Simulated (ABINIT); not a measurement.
Two runs on BaTe (Fm-3m).

The database entry behind the starting cell differs from later determinations by our own check (about 0.2 % short), so it need not match the best structure at ambient conditions.

```xyz
2
Lattice="0.0000 3.4930 3.4930 3.4930 0.0000 3.4930 3.4930 3.4930 0.0000" Properties=species:S:1:pos:R:3 pbc="T T T"
Ba    0.0000    0.0000    0.0000
Te    3.4930    3.4930    3.4930
```

The cell and positions come from the Crystallography Open Database and are kept as given unless a step says otherwise. Spin-orbit coupling is left out unless a run names it.

The first (ABINIT, G0W0 on PBE, norm-conserving files, 2×2×2 mesh, 73 bands, screening to 106.1 eV, Godby-Needs plasmon pole) moved the gap on the mesh from 1.59 eV to 2.08 eV.

**Question.** What gap does the second give (ABINIT, evGW0 on PBE, norm-conserving files, 2×2×2 mesh, 73 bands, screening to 106.1 eV, Godby-Needs plasmon pole, carried to self-consistency)?

2.17 eV, that is +0.08 eV from the first. Updating the levels in G widens the gap a little.

The 2×2×2 mesh is coarse for this cell, which bears on the long-range parts of exchange and screening.

The many-body steps are scalar-relativistic: spin-orbit coupling is not in them.

Measured cost of this study's runs, whether or not they are used above (ABINIT, PBE, BaTe, 2 atoms, cutoff 39 Ha), all on 4 MPI ranks of Arm Neoverse V1, shared host:

| run | k-mesh | bands | screening cutoff | frequencies | runs | wall time |
| --- | --- | --- | --- | --- | --- | --- |
| SCF | 6×6×6 | – | – | – | 1 | 37 s |
| states at fixed density | 2×2×2 | 79 | – | – | 1 | 20 s |
| screening | 2×2×2 | 73 | 3.9 Ha | plasmon pole | 1 | 7.9 s |
| G0W0 self-energy | 2×2×2 | 73 | 3.9 Ha | plasmon pole | 1 | 5.5 s |
| evGW0 self-energy, one cycle | 2×2×2 | 73 | 3.9 Ha | plasmon pole | 3 | 8.6 to 8.8 s each |

Each time is that of one step. Some steps read the files of earlier runs, which need not all be listed here.

[Paths, hosts, dates, memory and timing lines, banners, echoed tables and standing remarks are left out of the program output.]

[Logs are printed without paths, hosts, clocks, repeated set-up lines and the standing remarks that a program may print on its own settings, such as how far it seeks lower states.]

[Runs of the session that timed out or met a known fault of the program may be left out.]

[Hosts, paths, dates, database ids (printed as entryN), source tags and the programs' standing remarks are cut or masked in the printed files.]

[G0W0 gaps are taken among the corrected bands and points alone; a level outside them can change the order at an edge.]

[Where the unnamed code stands beside ABINIT at settings called matched, ABINIT's density can come from a denser mesh and the files from another edition; pairs whose starting gaps differed by over 0.03 eV were left out, so agreement reads better than it is.]
